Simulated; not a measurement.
# Phonon-limited resistivity of CaSi2 (R-3m), part 2 of 3

Each step names its level of theory.

So far. Step 2 (Relaxing cell and atoms): The largest force is now 0.0044 eV/Å and the largest stress component 0.026 GPa. Step 3 (Relaxing tightly for phonons): The largest force is now 2.5e-5 eV/Å and the largest stress component 0.0015 GPa, small enough for phonons. The relaxed cell has a = 3.812, c = 15.645 Å (conventional setting).

**4. Phonons by linear response: q 2×2×2, k 6×6×6**

Level of this step: DFT PBEsol, scalar-relativistic, plane waves, PAW; PAW set soft_1.

Before any scattering is computed, the phonons show whether the structure is a minimum.

input.yaml

```yaml
crystal:
  lattice:
    - [1.9058531655, 1.1003448381, 5.2150875793]
    - [-1.9058531655, 1.1003448381, 5.2150875793]
    - [0.0, -2.2006896763, 5.2150875793]
  atoms:
    - { symbol: Ca, position: [0.0, 0.0, 0.0] }
    - { symbol: Si, position: [0.8024174731, 0.8024174731, 0.8024174731] }
    - { symbol: Si, position: [0.1975825269, 0.1975825269, 0.1975825269] }
kpoints:
  mp_grid: { grid: [6, 6, 6] }
hamiltonian:
  xc: pbesol
  pseudopotentials: { kind: paw, paw: { folder: soft_1 }, xc_functional: pbe }
scf:
  occupations: { method: methfessel_paxton, width: 0.2 }
output:
  eigenvalues: true
phonons:
  method: dfpt
  qmesh: [2, 2, 2]
  temperatures: { t_max: 1000, t_step: 50 }
  qpath:
    path:
      - [[0.0, 0.0, 0.0], [0.5, 0.5, 0.5], [0.80365475, 0.19634525, 0.5]]
      - [[0.5, -0.19634525, 0.19634525], [0.5, 0.0, 0.0], [0.0, 0.0, 0.0], [0.34817262, -0.34817262, 0.0]]
      - [[0.65182738, 0.0, 0.34817262], [0.5, 0.0, 0.5], [0.0, 0.0, 0.0]]
    npoints: 10
```

Launch:

```console
> dft run input.yaml --threads 4 --pin off --max-ram 12288MiB --backend cpu --events-out ev --progress --plain --runs-dir out
```

Numbers of over 12 decimals in the logs are rounded to 6 here.

What it wrote:

```text
Warning: phonons: the dynamical matrix that this run interpolates holds no multipole term above the dipole-dipole one, and a site of this crystal is no centre of inversion, so its interpolated transverse optical and acoustic branches and sound speeds can stay off near Gamma, and the density of states and the thermodynamics with them. What a run solves at a wave vector of phonons.qpoints, Gamma apart, where the deck admits one, is free of this, and under fd what a larger phonons.supercell samples
[...]
Crystal: 3 atoms, lattice volume = 65.619 Å³
Basis set: ecut = 420 eV, 1271 PW (Γ), exchange–correlation on 80×80×80 points (8 copies of the dense FFT grid, shifted against one another)
Bands: 13, of which v1, the nominal top of the filled ones, is band 9 counted from 1 (8 counted from 0)
Symmetry: 12 space group operations
k-points: 32 of 216
[...]
SCF iter   1: F=—  HF=-3038.345692 eV  |F-HF|=—  |Δ(HF+E_count)|=         —  Δρ=3.39e-2  dr2=1.19e0  ethr=3.10e-3  ⟨swp⟩=6.9  Hψ=2983  notcnv=0
[...]
SCF iter   9: F=-3037.948263 eV  HF=-3037.948263 eV  |F-HF|=0.00e0  |Δ(HF+E_count)|=  1.09e-10  S|Δr|=    0.00e0  Δρ=1.31e-7  dr2=7.60e-12  ethr=1.00e-12  ⟨swp⟩=7.0  Hψ=2208  notcnv=0
SCF 1 converged in 9 iterations: F = -3037.948263 eV  dr2 = 7.60e-12
[...]
SCF iter   4: F=-3037.948263 eV  HF=-3037.948263 eV  |F-HF|=1.36e-12  |Δ(HF+E_count)|=  1.18e-11  S|Δr|=    0.00e0  Δρ=3.10e-8  dr2=1.10e-12  ethr=1.00e-12  ⟨swp⟩=1.2  Hψ=970  notcnv=0
SCF 2 converged in 4 iterations: F = -3037.948263 eV  dr2 = 1.10e-12
phonons: the bands overlap, so this run is a metal and interpolates without the dipole-dipole term. If the crystal is really an insulator or semiconductor, its LO-TO splitting is missing
NSCF: frozen V_eff on 32 k-points
[...]
DFPT response loops at q = (0, 0, 0) (fractional): preconditioner auto → Kerker (q_TF=auto, 2.199 Å⁻¹) (partly filled bands, converged f_vac=0.000); β = 1.00, the filter's whole step (`scf.mixing.beta` (0.50) is not read by the response loops under this deck's `scf.mixing.preconditioner`; to damp them name `kerker` or `kerker_dos`, under which they read `scf.mixing.beta`, and type it under 1.00, their step now; both keys bind the ground state too); Broyden in place of MSR1
[...]
SCF converged after 9 iterations
Stability not checked: this state was not tested for a lower state beside it, because cold or Methfessel-Paxton smearing, or corrected tetrahedra, fill the levels in a way that the test cannot read (fill_not_monotonic; see scf.lower_state_search)
Free energy (F): -3037.948263 eV
[...]
Internal energy: -3037.945915 eV  (E = F + TS)
E sigma→0 (E₀):  -3037.947676 eV
Entropy (-TS):   -0.002348 eV (-0.783 meV/atom)
Fermi energy:    7.499041 eV
[...]
--- Band table (eV; the first three rows and the last of 32) ---
  k-point 0: bands = [... 5 lower, 3.2341, 5.0635, 6.5398, 6.5398, 9.5713, 10.4679, 10.4679, 10.4790]
  k-point 1: bands = [... 5 lower, 3.1249, 4.9504, 5.5143, 6.0367, 9.3866, 9.8209, 10.3284, 11.3073]
  k-point 2: bands = [... 5 lower, 1.7262, 4.3870, 5.3314, 6.1720, 7.9101, 8.7577, 10.5583, 10.9526]
  k-point 31: bands = [... 5 lower, 1.5527, 6.8990, 6.8990, 7.9267, 8.9992, 9.2026, 9.2026, 10.3782]
--- Phonons (Γ-DFPT): 4 representative perturbations + reference (Σ response iterations 12) ---
  ASR residual: 1.163e-4 → 0.000e0 eV/Å²; symmetrization residual: 5.727e-6 eV/Å²
  ASR residual per site (eV/Å²): 1.16e-4 3.60e-5 3.60e-5
  Γ frequencies (cm⁻¹): 0.00 0.00 0.00 171.40 171.40 264.48 354.31 419.70 419.70
--- Phonons (arbitrary-q DFPT): 4 irreducible q on the 2×2×2 mesh ---
  q = [0.0000, 0.0000, 0.0000] (star 1, of the zone-centre solve; hermiticity 1.18e-6, symmetrization 4.13e-12): 0.00 0.00 0.00 171.40 171.40 264.48 354.31 419.70 419.70
  q = [0.0000, 0.0000, -0.5000] (star 3, 6 solved perturbations on 68 of 216 k-point pairs; hermiticity 9.76e-7, symmetrization 2.48e-14): 89.40 152.35 187.30 196.15 224.85 236.42 368.18 368.38 396.67
  q = [0.0000, -0.5000, -0.5000] (star 3, 4 solved perturbations in 360 linear systems a pass and spin channel, the states on 112 of 216 k-point pairs; hermiticity 9.38e-7, symmetrization 2.72e-10): 135.30 148.70 164.84 193.26 195.77 247.70 368.20 385.23 399.38
[...]
sum rule: each row above includes the acoustic sum rule's correction from the zone centre's row sums; it moved no ω² by more than (0.89 cm⁻¹)²
  mesh force constants: q→R imaginary residual 9.79e-18; ASR residual 1.163e-4 → 0.000e0 eV/Å²; symmetrization residual 7.105e-15 eV/Å²
  interpolated dispersion: 73 rows × 9 modes
  density of states and harmonic sums: on the 20×20×20 q-mesh, interpolated from the force constants of a 2×2×2 supercell (no non-analytic term)
  largest difference from the sums on the solved wave vectors: F 7.00e-2 eV, S 1.02e-4 and C_V 3.23e-5 eV/K
  zero-point energy: 0.135766 eV/cell   skipped modes (ω ≤ 0): 3   left out of the sums: 4.17e-5 of the cell's modes: C_V's classical limit lies that fraction below 3 k_B per atom; for a crystal, a wire or a layer, F and S can be off by more, and a phonons.interpolated_qmesh denser along its periods is the remedy for the sampling
```

Wall time 25 s (4 threads of Intel Xeon Platinum 8488C (Sapphire Rapids), shared host); peak memory 0.81 GiB.

Numbers from this step:

| Property | Result |
| --- | --- |
| zero point energy | 0.1358 eV/cell |
| share of imaginary modes in the plain interpolation between solved wavevectors | 0 |
| highest frequency, solved or plainly interpolated | 425.9 cm⁻¹ |
| Debye temperature (second moment) | 495 K |

Solved on the 2×2×2 mesh alone; all other wavevectors are interpolated. The phonon branches at the labelled points (cm⁻¹):

```csv
point,branch 1,branch 2,branch 3,branch 4,branch 5,branch 6,branch 7,branch 8,branch 9
Γ,0,0,0,171,171,264,354,420,420
halfway,67,67,117,159,159,254,362,423,423
T,113,113,132,132,186,228,369,426,426
halfway,130,143,144,152,215,232,359,410,413
H2,159,160,186,190,217,226,367,369,396
jump to H0,159,160,186,190,217,226,367,369,396
halfway,138,159,185,192,225,226,363,369,397
L,89,152,187,196,225,236,368,368,397
halfway,60,104,153,179,184,249,352,408,409
Γ,0,0,0,171,171,264,354,420,420
halfway,88,122,166,183,186,241,352,402,406
S0,161,161,189,191,216,224,363,371,396
jump to S2,161,161,189,191,216,224,363,371,396
halfway,148,151,175,191,204,239,367,379,398
F,135,149,165,193,196,248,368,385,399
halfway,80,110,165,166,181,244,355,410,412
Γ,0,0,0,171,171,264,354,420,420
```

The phonon branches as a text plot (rows in cm⁻¹; labels by their first letter):

```
    417 |************             **********                *****
    399 |           ***************         ****************
    382 |             **       **              **  ******
    364 | ***********************               ************
    346 |*                       ***************            *****
    328 |
    311 |
    293 |
    275 |
    257 |****                     **********                 ****
    240 |    *    ***       ******          ***     *********
    222 |     **** **************              *****     *
    204 |        **          **  *             *   ****** *
    186 |     ***      *************      ***************  ***
    169 |*** *       ** ***        ******** ** ****  ************
    151 |   *     ******* ******* *            *** ********
    133 |   *********      *     * *       *  **      ***  * *
    115 |     *****         *             * ***          ** *
     98 |  * *               **   * *      *               * **
     80 | * *                  *** *     ** **              *
     62 |  *                      * **     *                 ***
     44 | *                        ***  ***                   ***
     27 |*                           ** **                     **
      9 |*                            ***                       *
         Γ    T        H|H    L        Γ         S|S   F        Γ
```

Lowest modes at the softest wavevector of the mesh. The modes at q = (0.500, 0.000, 0.000) (shares of kinetic energy by element, %):

```csv
mode,frequency (cm⁻¹),Ca %,Si %
1,89.4,43,57
2,152.3,59,41
3,187.3,57,43
4,196.1,96,4
5,224.9,0,100
6,236.4,40,60
```

Displacements in mode 1 (89.4 cm⁻¹), the largest set to 1, in the home cell:
```
Ca1 -0.58  1.00  0.00
Si2  0.56 -0.96  0.00
Si3 -0.56  0.96  0.00
```

Displacements in mode 6 (236.4 cm⁻¹), the largest set to 1, in the home cell:
```
Ca1  0.87  0.50 -0.65
Si2 -0.63 -0.37 -1.00
Si3  0.63  0.37  1.00
```

Among the solved wavevectors the lowest mode, translations apart, is 89.4 cm⁻¹, so these are real on this k mesh.

**5. Resistivity: q 2×2×2, k 6×6×6, scattering 8×8×8**

The cheapest meshes give a first estimate and the cost of a run.

Changes to input.yaml since step 4:

```diff
@@ -28 +28,6 @@
     npoints: 10
+  electrical_resistivity:
+    mesh: [8, 8, 8]
+    temperatures: [20.0, 50.0, 77.0, 100.0, 150.0, 200.0, 300.0, 400.0, 600.0, 800.0]
+  superconductivity: { mesh: [8, 8, 8], eliashberg_equations: false }
+  electron_occupations: "off"
```

What it wrote:

```text
[...]
Crystal: 3 atoms, lattice volume = 65.619 Å³
Basis set: ecut = 420 eV, 1271 PW (Γ), exchange–correlation on 80×80×80 points (8 copies of the dense FFT grid, shifted against one another)
Bands: 13, of which v1, the nominal top of the filled ones, is band 9 counted from 1 (8 counted from 0)
Symmetry: 12 space group operations
k-points: 32 of 216
[...]
SCF iter   1: F=—  HF=-3038.345692 eV  |F-HF|=—  |Δ(HF+E_count)|=         —  Δρ=3.39e-2  dr2=1.19e0  ethr=3.10e-3  ⟨swp⟩=6.9  Hψ=2983  notcnv=0
[...]
SCF iter   9: F=-3037.948263 eV  HF=-3037.948263 eV  |F-HF|=0.00e0  |Δ(HF+E_count)|=  1.09e-10  S|Δr|=    0.00e0  Δρ=1.31e-7  dr2=7.60e-12  ethr=1.00e-12  ⟨swp⟩=7.0  Hψ=2208  notcnv=0
SCF 1 converged in 9 iterations: F = -3037.948263 eV  dr2 = 7.60e-12
[...]
SCF iter   4: F=-3037.948263 eV  HF=-3037.948263 eV  |F-HF|=1.36e-12  |Δ(HF+E_count)|=  1.18e-11  S|Δr|=    0.00e0  Δρ=3.10e-8  dr2=1.10e-12  ethr=1.00e-12  ⟨swp⟩=1.2  Hψ=970  notcnv=0
SCF 2 converged in 4 iterations: F = -3037.948263 eV  dr2 = 1.10e-12
[...]
SCF iter   1: F=—  HF=-3038.345692 eV  |F-HF|=—  |Δ(HF+E_count)|=         —  Δρ=3.39e-2  dr2=1.19e0  ethr=3.10e-3  ⟨swp⟩=6.9  Hψ=2983  notcnv=0
[...]
SCF iter   9: F=-3037.948263 eV  HF=-3037.948263 eV  |F-HF|=9.09e-13  |Δ(HF+E_count)|=  1.22e-10  S|Δr|=    0.00e0  Δρ=1.31e-7  dr2=7.60e-12  ethr=1.00e-12  ⟨swp⟩=3.0  Hψ=1014  notcnv=0
SCF 3 converged in 9 iterations: F = -3037.948263 eV  dr2 = 7.60e-12
[...]
SCF converged after 9 iterations
[...]
Free energy (F): -3037.948263 eV
[...]
Internal energy: -3037.945915 eV  (E = F + TS)
E sigma→0 (E₀):  -3037.947676 eV
Entropy (-TS):   -0.002348 eV (-0.783 meV/atom)
Fermi energy:    7.499041 eV
[...]
--- Band table (eV; the first three rows and the last of 32) ---
  k-point 0: bands = [... 5 lower, 3.2341, 5.0635, 6.5398, 6.5398, 9.5713, 10.4679, 10.4679, 10.4790]
  k-point 1: bands = [... 5 lower, 3.1249, 4.9504, 5.5143, 6.0367, 9.3866, 9.8209, 10.3284, 11.3073]
  k-point 2: bands = [... 5 lower, 1.7262, 4.3870, 5.3314, 6.1720, 7.9101, 8.7577, 10.5583, 10.9526]
  k-point 31: bands = [... 5 lower, 1.5527, 6.8990, 6.8990, 7.9267, 8.9992, 9.2026, 9.2026, 10.3782]
[...]
ASR residual: 1.033e-4 → 0.000e0 eV/Å²; symmetrization residual: 1.920e-7 eV/Å²
  ASR residual per site (eV/Å²): 1.03e-4 4.81e-5 4.81e-5
  Γ frequencies (cm⁻¹): 0.00 0.00 0.00 171.40 171.40 264.48 354.31 419.70 419.70
--- Phonons (arbitrary-q DFPT): 4 irreducible q on the 2×2×2 mesh ---
[...]
interpolated dispersion: 73 rows × 9 modes
[...]
--- Electrical resistivity: potentials and phonons of a 2×2×2 supercell ---
  scattering by harmonic phonons alone, with no dipole-dipole term; scattering by other electrons, impurities, surfaces and spin disorder is left out, and so is spin–orbit coupling
  the resistivity is that of a variational response, whose dependence on the energy is improved iteratively
  at the Fermi level of each mesh (of a tensor a third of its trace):
           mesh   spin    states/(eV spin)  plasma energy (eV)         λ      λ_tr    ħω_log (meV)
          8×8×8                     0.4153              2.2977    0.1564    0.2047          26.032
          4×4×4                     9.7352              2.3140    1.3553    5.3449          37.298
  resistivity on the deck's mesh, µΩ·cm:
     T (K)       trace/3  mesh converged            xx            yy            zz    lowest order   relaxation time
     20.00     1.5221e-2              no     1.9562e-2     1.9562e-2     6.5391e-3       3.6646e-2         2.0841e-2
     50.00     9.2380e-1              no      1.1852e0      1.1852e0     4.0106e-1        1.4458e0         9.8574e-1
     77.00      3.7661e0              no      4.7196e0      4.7196e0      1.8591e0        5.0571e0          3.8244e0
    100.00      7.4076e0              no      9.1679e0      9.1679e0      3.8870e0        9.2076e0          7.3533e0
    150.00      1.7092e1              no      2.0857e1      2.0857e1      9.5620e0        1.9583e1          1.6631e1
    200.00      2.7342e1              no      3.3167e1      3.3167e1      1.5692e1        3.0348e1          2.6454e1
    300.00      4.6491e1              no      5.6198e1      5.6197e1      2.7079e1        5.0990e1          4.4853e1
    400.00      6.3437e1              no      7.6686e1      7.6686e1      3.6940e1        7.0022e1          6.1135e1
    600.00      9.1992e1              no      1.1148e2      1.1148e2      5.3025e1        1.0437e2          8.8411e1
    800.00      1.1697e2              no      1.4206e2      1.4206e2      6.6782e1        1.3562e2          1.1208e2
  mean free path at 20 K (of a tensor a third of its trace): 60062 nm by what each carries, 37102 by the Fermi surface alone
  Hall coefficient in a weak field at 20 K (a third of the trace): 2.128e-9 m³/C (how far it moves between the two finest meshes is not known); by each state's relaxation time: 1.134e-9 m³/C; by a constant relaxation time: 1.393e-10 m³/C
[...]
the resistivity times a path that all electrons share, by the Fermi surface of the deck's mesh alone (a third of the trace): 4.916e-15 Ω·m²
  not converged in the mesh (λ; λ_tr; the resistivity at 20 K by 68.21 %; the resistivity at 50 K by 51.61 %; the resistivity at 77 K by 42.03 %; the resistivity at 100 K by 50.24 %; the resistivity at 150 K by 56.74 %; the resistivity at 200 K by 52.20 %; the resistivity at 300 K by 41.34 %; the resistivity at 400 K by 41.35 %; the resistivity at 600 K by 45.08 %; the resistivity at 800 K by 54.60 %): between neighb [...]
  vibrations of 8 cells: unjudged by the run; compare a larger repeat
  the changes of the potential over all sites missed a rigid shift's by 0.00 % (the site terms' by 0.04 %)
  between the force constants' wavevectors the phonons are obtained by Fourier interpolation alone: phonons.electron_occupations is off
--- Superconductivity: potentials and phonons of a 2×2×2 supercell ---
  pairing by harmonic phonons, in the closed forms alone; spin fluctuations are left out, and so is spin–orbit coupling
           mesh         λ    ħω_log (meV)  μ* declared at (meV)
          8×8×8    0.1564          26.032               31.550
          4×4×4    1.3553          37.298               40.688
  λ by the species' shares of the modes' patterns: Ca 0.0520, Si 0.1044
  transition temperature on the deck's mesh (K), isotropic and anisotropic, restricted to the Fermi surface (FSR) and over the full bandwidth (FBW), and the last with the density of states resolved in a narrower window:
        μ*   McMillan   Allen–Dynes      iso. FSR      iso. FBW    aniso. FSR    aniso. FBW  narrow window
      0.08      0.000         0.000             -             -             -             -              -
      0.10      0.000         0.000             -             -             -             -              -
      0.12      0.000         0.000             -             -             -             -              -
      0.13      0.000         0.000             -             -             -             -              -
      0.14      0.000         0.000             -             -             -             -              -
      0.16          -             -             -             -             -             -              -
      0.20          -             -             -             -             -             -              -
  not judged without the Eliashberg equations: between neighbouring meshes, the two finest first, λ moves by 766.31 %
  vibrations of 8 cells: unjudged by the run; compare a larger repeat
[...]
```

The job ended after 40 s (4 threads; peak memory 0.97 GiB).

Numbers from this step:

```
resistivity at 300 K                 : 46.49 μΩ cm, mean of the axes
coupling constant λ                  : 0.1564
density of states at the Fermi level : 0.4153 states/eV a spin and cell
log mean phonon energy ħω_log        : 26.03 meV
transport coupling constant λ_tr     : 0.2017, 0.2017, 0.2106 (xx, yy, zz)
Drude plasma energy                  : 1.938, 1.938, 2.885 eV (xx, yy, zz)
resistivity times mean free path     : 56.1, 56.1, 35.27 × 10⁻¹⁶ Ω m² (xx, yy, zz)
second-moment phonon energy ħω₂      : 31.55 meV
```

Phonon-limited, linearised Boltzmann equation on a 8x8x8 mesh. The resistivity by temperature; values in μΩ cm:

```csv
temperature (K),along x,along z
20,0.0196,0.00654
50,1.19,0.401
77,4.72,1.86
100,9.17,3.89
150,20.9,9.56
200,33.2,15.7
300,56.2,27.1
400,76.7,36.9
600,112,53.0
800,142,66.8
```

By its own test the run is not converged in the mesh. λ = 0.156 and 46.5 μΩ cm at 300 K. The run's own test puts 41 % between its two finest meshes on the component of the resistivity at 300 K that moves most, so it is not converged. By the run's own test λ moves by 766 % between its two finest scattering meshes.

**6. Coupling and resistivity: q 3×3×3, k 6×6×6, scattering 12×12×12**

The next rung changes the q mesh, which sets the reach of the force constants and couplings; the scattering mesh, which samples the Fermi surface; the phonon self-energy between the q points, now taken in.

Changes to input.yaml since step 5:

```diff
@@ -20,3 +20,3 @@
   method: dfpt
-  qmesh: [2, 2, 2]
+  qmesh: [3, 3, 3]
   temperatures: { t_max: 1000, t_step: 50 }
@@ -29,5 +29,4 @@
   electrical_resistivity:
-    mesh: [8, 8, 8]
+    mesh: [12, 12, 12]
     temperatures: [20.0, 50.0, 77.0, 100.0, 150.0, 200.0, 300.0, 400.0, 600.0, 800.0]
-  superconductivity: { mesh: [8, 8, 8], eliashberg_equations: false }
-  electron_occupations: "off"
+  superconductivity: { mesh: [12, 12, 12] }
```

What it wrote:

```text
[...]
Crystal: 3 atoms, lattice volume = 65.619 Å³
Basis set: ecut = 420 eV, 1271 PW (Γ), exchange–correlation on 80×80×80 points (8 copies of the dense FFT grid, shifted against one another)
Bands: 13, of which v1, the nominal top of the filled ones, is band 9 counted from 1 (8 counted from 0)
Symmetry: 12 space group operations
k-points: 32 of 216
[...]
not converged in the mesh (λ): between neighbouring meshes, the two finest first, λ moves by 22.77 % and 5.81 % and the anisotropic transition temperature over the full bandwidth at μ* = 0.13 by nothing (neither mesh has one) and nothing (neither mesh has one); converged means that the two finest part by at most 2.00 % and 5.00 %
  vibrations of 27 cells: unjudged by the run; compare a larger repeat
[...]
[key lines of the parts left out:]
SCF converged after 9 iterations
Free energy (F): -3037.948263 eV
Fermi energy:    7.499041 eV
```

It took 7.9 min on 4 threads; peak memory 4.9 GiB.

Numbers from this step:

| Item | Value |
| --- | --- |
| zero point energy | 0.1353 eV/cell |
| Debye temperature (second moment) | 491 K |
| resistivity at 300 K | 36.39 μΩ cm, mean of the axes |
| coupling constant λ | 0.1767 |
| density of states at the Fermi level | 0.515 states/eV a spin and cell |
| log mean phonon energy ħω_log | 26.08 meV |
| transport coupling constant λ_tr | 0.2296, 0.2296, 0.2563 (xx, yy, zz) |
| Drude plasma energy | 2.209, 2.209, 2.97 eV (xx, yy, zz) |
| resistivity times mean free path | 45.18, 45.18, 33.3 × 10⁻¹⁶ Ω m² (xx, yy, zz) |
| second-moment phonon energy ħω₂ | 31.59 meV |

By its own test the run is not converged in the mesh. λ = 0.177 and 36.4 μΩ cm at 300 K, against 0.156 and 46.5 in the run with q 2×2×2, k 6×6×6, scattering 8×8×8 (+13.0 % and -21.7 %). The run's own test puts 10 % between its two finest meshes on the component of the resistivity at 300 K that moves most. By the run's own test λ moves by 23 % between its two finest scattering meshes.

(Continued in part 3 of 3.)

[Logs are printed without paths, hosts, clocks, repeated set-up lines and the standing remarks that a program may print on its own settings, such as how far it seeks lower states.]

[Hosts, paths, dates, database ids (printed as entryN), source tags and the programs' standing remarks are cut or masked in the printed files.]
